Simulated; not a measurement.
Records of electronic-structure calculations.

**Ca3GeO (Pm-3m): phonons and vibrational spectra**

It takes space group Pm-3m (No. 221, cubic). The conventional cell has a = 4.670 Å, b = 4.670 Å, c = 4.670 Å, α = 90.00°, β = 90.00°, γ = 90.00°. Nearest to Ca lie 2 O at 2.33 Å. Nearest to Ge lie 12 Ca at 3.30 Å. Nearest to O lie 6 Ca at 2.33 Å. Farther neighbours and most contacts between anions are not listed.

```yaml
method: DFT PBEsol, scalar-relativistic, plane waves, PAW; PAW set soft_1
program: unnamed code
settings_of_one_run: cutoff 420 eV, 8×8×8 k-mesh, 4×4×4 q-mesh, Methfessel-Paxton occupations, smearing width 0.2 eV, PAW set soft 1
cost: 4 runs, 13 min in all on 4 threads of Intel Xeon Platinum 8488C (Sapphire Rapids), shared host (the runs of this entry)
notes: The program’s warnings: phonon interpolation lacks dipole term, unresolved pair at count and vibrations at or below zero. With no gap, or one that is small against the smearing, the frequencies hang on the k mesh and the smearing, most of all near Kohn anomalies. The PAW files were made for PBE and serve the other functionals too. These are harmonic frequencies at zero temperature: anharmonic shifts, linewidths and thermal expansion are left out.
space_group_after_relaxation_within_0p01_a: Pm-3m
volume_per_atom: 20.4 Å³
electronic_character: no gap on this mesh
highest_optical_mode_at_the_zone_centre_no_lo_to_term: 342 cm⁻¹
lowest_optical_zone_centre_mode: 109 cm⁻¹
lowest_mode_on_the_q_mesh_acoustic_modes_at_gamma_apart: -40.3 cm⁻¹
highest_frequency_on_the_path_or_at_a_solved_wavevector: 423 cm⁻¹
imaginary_modes_on_the_4x4x4_q_mesh: yes
```

Modes are clearly imaginary (beyond 10i cm⁻¹) at 3 of the 10 irreducible wavevectors, most at q = (-0.5, -0.5, -0.5) (40.3i cm⁻¹), so this structure is not a minimum of the energy. The optical modes at Γ span 109 to 342 cm⁻¹.

[Logs are printed without paths, hosts, clocks, repeated set-up lines and the standing remarks that a program may print on its own settings, such as how far it seeks lower states.]

[Hosts, paths, dates, database ids (printed as entryN), source tags and the programs' standing remarks are cut or masked in the printed files.]
